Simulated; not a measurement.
# MgB2C2 (Pnnm): B_i (4-fold void), q = 0, part 2 of 2

Aim: the structure, spin and electronic states of B_i (4-fold void) in MgB2C2 (Pnnm) with charge 0. The model is a cell of 80 host atoms with 1 B put in.

Plane-wave PAW DFT, LDA; relaxation and single points of a defect supercell.

So far: Starting point; Geometry, LDA.

### Step 2. Geometry, LDA (continued)

Level of this step: plane-wave PAW DFT, LDA; relaxation of all atoms of a defect supercell.

Relaxation path:

```
step  energy less that of the first step (eV)  largest force component (eV/Å)
   1                                   0.0000                          4.8522
   2                                  -4.6887                          2.5687
   3                                  -6.1738                          1.1615
   4                                  -6.5447                          0.5366
   5                                  -6.6050                          0.3140
   6                                  -6.6108                          0.2928
   7                                  -6.6452                          0.2475
   8                                  -6.6907                          0.4997
   9                                  -6.7391                          0.4097
  10                                  -6.8572                          0.3738
  11                                  -6.9975                          0.8290
  12                                  -7.2774                          0.6882
  13                                  -7.1968                          2.3870
  14                                  -7.3516                          1.3498
  15                                  -7.3983                          0.2495
  16                                  -7.3444                          0.3008
  17                                  -7.4201                          0.0579
  18                                  -7.4206                          0.0861
  19                                  -7.4222                          0.0227
  20                                  -7.4223                          0.0096
```

Relaxation steps 13, 16 were tried and not accepted.

The atoms that moved most (Å, from the sites as typed, ahead of the random displacement, the mean shift of all atoms taken out):

```
atom      dx      dy      dz  length
 B81  -0.663   0.164   0.647   0.941
Mg63  -0.572  -0.063   0.040   0.577
 C56   0.043   0.381   0.031   0.385
 C79  -0.055  -0.266  -0.062   0.278
 B71   0.102   0.202   0.111   0.252
 B69   0.010  -0.232  -0.059   0.239
 B51   0.055   0.175  -0.006   0.183
Mg62   0.087  -0.133  -0.014   0.159
```

The largest force component ends at 0.0096 eV/Å, within the tolerance of 0.02 eV/Å. The energy fell by 7.42 eV, counted from the randomly displaced start.

Neighbours of B81 at the end:

```
atom  distance (Å)
 C79         1.646
 C56         1.700
 B71         1.706
 B69         1.764
 B47         2.251
Mg63         2.273
 C54         2.598
 C76         2.644
 B67         2.692
```

Among the atoms that came to bonding distance: B69–B81 1.76 Å (from 2.04); B71–B81 1.71 Å (from 2.04); C79–B81 1.65 Å (from 2.48).

### Step 3. Levels and charges at this geometry

This run also reports how far each state near the gap is spread, and the spin density at the nuclei.

q0_M1.point/input.yaml

```yaml
crystal:
  checkpoint: "../q0_M1.relax.run"
  host: checkpoint
basis:
  ecutwfc: 420
  xc_grid: 2
hamiltonian:
  xc: lda
kpoints:
  mp_grid: { grid: [1, 1, 1], shift: [0.25, 0.25, 0.25] }
magnetization:
  spin_polarized: true
  initial_magnetization: 1
  spin_locking: { lock_magnetization: hard }
scf:
  occupations: { method: fixed }
  max_iter: 80
output:
  forces: true
  eigenvalues: true
  charged_corrections:
    epsilon: [10.44, 6.47, 9.4]
    static_epsilon: [15.65, 10.18, 13.2]
    defect_position: [0.25, 0.75, 0.647256]
  eigenstates: { localisation: true }
  populations: true
  efg: {}
checkpoint:
  write: "../q0_M1.point.run"
  compress: false
  write_wavefunctions: false
  write_every: 100000
```

Command:

```console
dft run input.yaml --threads 4 --pin off --max-ram 6594MiB --backend cpu --events-out ev --progress --plain --runs-dir out
```

Numbers of over 12 decimals in the logs are rounded to 6 here.

The log of the run:

```text
[...]
crystal.checkpoint: the structure is that of <dir>, a `relax` run, at its step 20: its result, under lda at a charge of 0 e; 81 atoms read, 0 with a starting moment; no density is read with it (checkpoint.read); crystal.structure_sha256 for this input is
[...]
Crystal: 81 atoms, lattice volume = 711.194 Å³
Basis set: ecut = 420 eV, 13849 PW (Γ), exchange–correlation on 120×120×150 points (8 copies of the dense FFT grid, shifted against one another)
Bands: 275, of which v1, the nominal top of the filled ones, is band 194 counted from 1 (193 counted from 0)
Symmetry: 1 space group operations
[...]
k-points: 1
[...]
Starting moments: Σ|m| = 1 μB on 81 of 81 sites
[...]
SCF iter   1: F=—  HF=-43194.837966 eV  |F-HF|=—  |Δ(HF+E_count)|=         —  Δρ=5.80e-2 (↑5.71e-2 ↓5.80e-2)  dr2=1.15e2  dr2_m=4.94e-2  M=1.000 μB ∫|m|=1.002 μB  β_m=0.30  ethr=3.10e-3  ⟨swp⟩=5.0  Hψ=1828  notcnv=0  defer=152
[...]
SCF iter  10: F=-43153.465667 eV  HF=-43153.465667 eV  |F-HF|=4.90e-9  |Δ(HF+E_count)|=   2.06e-7  Δρ=1.47e-6 (↑1.47e-6 ↓1.46e-6)  dr2=7.07e-8  dr2_m=1.61e-10  M=1.000 μB ∫|m|=1.062 μB  ethr=2.58e-11  ⟨swp⟩=17.0  Hψ=3834  notcnv=0
SCF 1 converged in 10 iterations: F = -43153.465667 eV  dr2 = 7.07e-8
[...]
SCF converged after 10 iterations
Stability checked in part: among states of this total moment the steps that led to this state did not find it unstable. No probe was made; neither looks for a lower state of another moment (fixed_total_moment; see scf.lower_state_search)
Magnetization: 1.0000 μB (194.0000 up, 193.0000 down)
Absolute magnetization: 1.0628 μB (∫|ρ↑−ρ↓|, with the PAW one-centre terms)
[...]
Per-site moments (μB) at R_I (Å): [(0.000940383, 0.937850), (0.00139648, 0.929848), (0.00263903, 0.940752), [... 78 left out ...]
Free energy (F): -43153.465667 eV
[...]
Internal energy: -43153.465667 eV  (E = F + TS)
E sigma→0 (E₀):  -43153.465667 eV
Fermi energy:    9.159024 (↑ 9.159024, ↓ 8.520845) eV
[...]
--- Forces (eV/Å), atoms counted from 1 ---
  atom   1  Mg     0.00028258     0.00032925     0.00060198
  atom   2  Mg     0.00066242    -0.00017659    -0.00168200
  [... 44 atoms left out ...]
  atom  47  B      0.00148757     0.00075169     0.00102592
  [... 1 atom left out ...]
  atom  49  B      0.00080740     0.00075635    -0.00196646
  [... 1 atom left out ...]
  atom  51  B     -0.00123465    -0.00088308    -0.00364666
  [... 2 atoms left out ...]
  atom  54  C      0.00016329     0.00140676    -0.00105358
  [... 1 atom left out ...]
  atom  56  C     -0.00961166     0.00120618    -0.00391432
  [... 12 atoms left out ...]
  atom  69  B     -0.00270291    -0.00209602     0.00058353
  [... 1 atom left out ...]
  atom  71  B      0.00944168    -0.00532108     0.00327144
  [... 5 atoms left out ...]
  atom  77  C     -0.00383418    -0.00006609     0.00219173
  [... 1 atom left out ...]
  atom  79  C      0.00296095     0.00522625    -0.00388793
  [... 1 atom left out ...]
  atom  81  B     -0.00338926     0.00071175    -0.00084017
  max |Σ_I F_I| component: 8.62e-6 eV/Å
--- PAW observables at the nuclei: V_zz in 10²¹ V/m², potentials from the cell's mean, atoms counted from 1 ---
  [... 92 lines on atoms farther from the defect left out ...]
  atom  47  B  V_zz =    +3.000479   η = 0.1344   by run symmetry: allowed
            electrostatic potential = -325.597640 V   contact ρ = 476.249712 e/Å³   contact ρ_s (e/Å³): all electrons -0.000825, valence +0.008597
  [... 2 lines on atoms farther from the defect left out ...]
  atom  49  B  V_zz =    +3.120065   η = 0.1222   by run symmetry: allowed
[...]
atom  51  B  V_zz =    +3.132047   η = 0.2950   by run symmetry: allowed
[...]
atom  54  C  V_zz =    +2.546612   η = 0.0682   by run symmetry: allowed
[...]
atom  56  C  V_zz =    +1.829645   η = 0.2807   by run symmetry: allowed
[...]
atom  69  B  V_zz =    +1.134759   η = 0.7285   by run symmetry: allowed
[...]
atom  71  B  V_zz =    -1.300168   η = 0.6919   by run symmetry: allowed
[...]
atom  77  C  V_zz =    +1.952767   η = 0.2845   by run symmetry: allowed
[...]
atom  79  C  V_zz =    +2.657951   η = 0.4453   by run symmetry: allowed
[...]
atom  81  B  V_zz =    -1.472308   η = 0.9414   by run symmetry: allowed
[...]
--- Band table (eV) ---
[...]
--- Löwdin populations: 81 sites ---
  site symbol       q [e]    m [muB]
     0     Mg      8.3044     0.0009
     1     Mg      8.3072     0.0020
  [... 44 atoms left out ...]
    46      B      3.1002     0.0204
  [... 1 atom left out ...]
    48      B      3.1518     0.0313
  [... 1 atom left out ...]
    50      B      3.0892     0.0220
  [... 2 atoms left out ...]
    53      C      4.6166     0.0180
  [... 1 atom left out ...]
    55      C      4.5093     0.0106
  [... 12 atoms left out ...]
    68      B      3.2538     0.0592
  [... 1 atom left out ...]
    70      B      3.1315     0.0512
  [... 5 atoms left out ...]
    76      C      4.6522     0.0061
  [... 1 atom left out ...]
    78      C      4.4358     0.0012
  [... 1 atom left out ...]
    80      B      3.0474     0.2918
  spilling = 0.005139 (of n_electrons = 387.000000)
```

The job ended after 44 s (4 threads of Arm Neoverse V1, shared host; peak memory 2.1 GiB).

States next to the filling edge at the first k-point, on the run's own zero (eigenstates.tsv). The participation number counts the atoms that a state is spread over, of 81; bands count from 0.

```
spin  band  energy (eV)  occupation  participation  largest share on  share
down   187        7.543        1.00           41.0               C36   0.06
down   188        7.596        1.00           37.8               C17   0.07
down   189        7.726        1.00           54.4               C17   0.03
down   190        7.830        1.00           50.2               C20   0.04
down   191        8.126        1.00           56.2               C20   0.03
down   192        8.521        1.00           29.6               B81   0.11
down   193        9.353        0.00           23.6               B81   0.16
down   194        9.762        0.00           48.8               B46   0.05
down   195        9.943        0.00           48.1               B72   0.05
down   196        9.998        0.00           47.0               B51   0.06
down   197       10.217        0.00           47.1               B32   0.06
  up   188        7.582        1.00           38.5               C17   0.07
  up   189        7.714        1.00           54.4               C17   0.03
  up   190        7.819        1.00           49.9               C20   0.04
  up   191        8.105        1.00           55.5               C20   0.03
  up   192        8.458        1.00           32.0               B81   0.10
  up   193        9.159        1.00           19.1               B81   0.19
  up   194        9.729        0.00           49.2               B46   0.05
  up   195        9.913        0.00           47.0               B46   0.06
  up   196        9.959        0.00           50.9               B51   0.06
  up   197       10.197        0.00           47.1               B32   0.06
  up   198       10.296        0.00           49.6               B48   0.05
```

Under LDA at one point at (¼, ¼, ¼), the highest filled state is spin up, spread over 19 of 81 atoms, and the lowest empty one, 0.19 eV above it, is spin down, spread over 24 of 81 atoms.

Löwdin populations of the atoms near the centre, and their excess over far atoms of the same element, which can also hold differences between inequivalent host sites (the log counts sites from 0):

```
atom  distance from the centre (Å)  electrons  excess
 B81                          0.95      3.047  -0.113
 C56                          1.74      4.509  -0.131
 B69                          1.83      3.254   0.093
 B71                          1.94      3.131  -0.029
 C54                          2.05      4.617  -0.024
 B51                          2.22      3.089  -0.072
 C79                          2.27      4.436  -0.205
 B49                          2.37      3.152  -0.009
```

The largest moments in the atoms' spheres: B81 0.10, B71 0.02, B69 0.02, B67 0.02, B11 0.01, B51 0.01 μB.

Isotropic hyperfine couplings from the contact spin densities (Fermi contact term with core polarisation, no dipolar part), the largest:

```
atom  isotope  distance from the centre (Å)  contact spin density (e/Å³)  A (MHz)
 B67      11B                          3.54                        0.101     21.6
 C76      13C                          3.26                       0.0810     13.5
 B81      11B                          0.95                       0.0557     11.8
Mg63     25Mg                          3.10                        0.280    -11.4
 B51      11B                          2.22                       0.0494     10.5
 C79      13C                          2.27                      -0.0412     -6.9
 C54      13C                          2.05                       0.0346      5.8
Mg61     25Mg                          4.28                        0.102     -4.1
 Mg4     25Mg                          4.53                        0.101     -4.1
 C77      13C                          2.54                       0.0232      3.9
```

From the caveats of place-levels on the LDA run of this state at one point at (¼, ¼, ¼), each cut to its opening words:

- charge 0 (1 μB): its alignment with the host at atomic sites is doubtful: the mean over the far sites moves by -0.0652 eV from their farther parts to their nearer, more than [...]

### Step 4. Results

* charge: 0
* total moment: 1.00 μB, locked in the input
* energy gained in the first finished relaxation of this state as set up: 7.42 eV, from the start as set up
* largest displacement from the places given at the start: 0.94 Å
* neighbours of B81: C 1.65, C 1.70, B 1.71, B 1.76, B 2.25, Mg 2.27 Å
* highest filled state at the first k-point: spin up, spread over 19 of 81 atoms
* lowest empty state at the first k-point: 0.19 eV above it, spin down, spread over 24 of 81 atoms
* largest contact hyperfine coupling: 22 MHz (11B, B67)

**Reading.** At charge 0 the cell relaxes by 7.42 eV from its start (a figure that depends in part on that start) in its first finished relaxation; after the last one (LDA) atoms stand up to 0.94 Å from the places given at the start; at the first k-point the highest filled state is spread over 19 of 81 atoms and the lowest empty one lies 0.19 eV above it. place-levels (LDA) holds charge 0 at 1 μB, and puts (+1/0) at 0.65 eV above the valence top, with a gap of 1.18 eV. The energy fell by 7.422 eV from the randomly displaced start; against the sites as typed, B81 ends farthest off, by 0.94 Å, once the mean shift is taken out. B81 ends 0.95 Å from where it was put, so the defect's name tells the start alone. Keep in mind: one k-point off the zone centre stands for the whole zone; the images are only 8.4 Å apart; LDA makes the gap too small and tends to spread out bound carriers.

[Logs are printed without paths, hosts, clocks, repeated set-up lines and the standing remarks that a program may print on its own settings, such as how far it seeks lower states.]

[Hosts, paths, dates, database ids (printed as entryN), source tags and the programs' standing remarks are cut or masked in the printed files.]

[A defect's name tells the site on which it was built; relaxed atoms can leave that site.]

[For some hosts the program warned that the k-mesh of the response run may be too coarse for force constants and the static dielectric constant; such warnings are not shown here.]
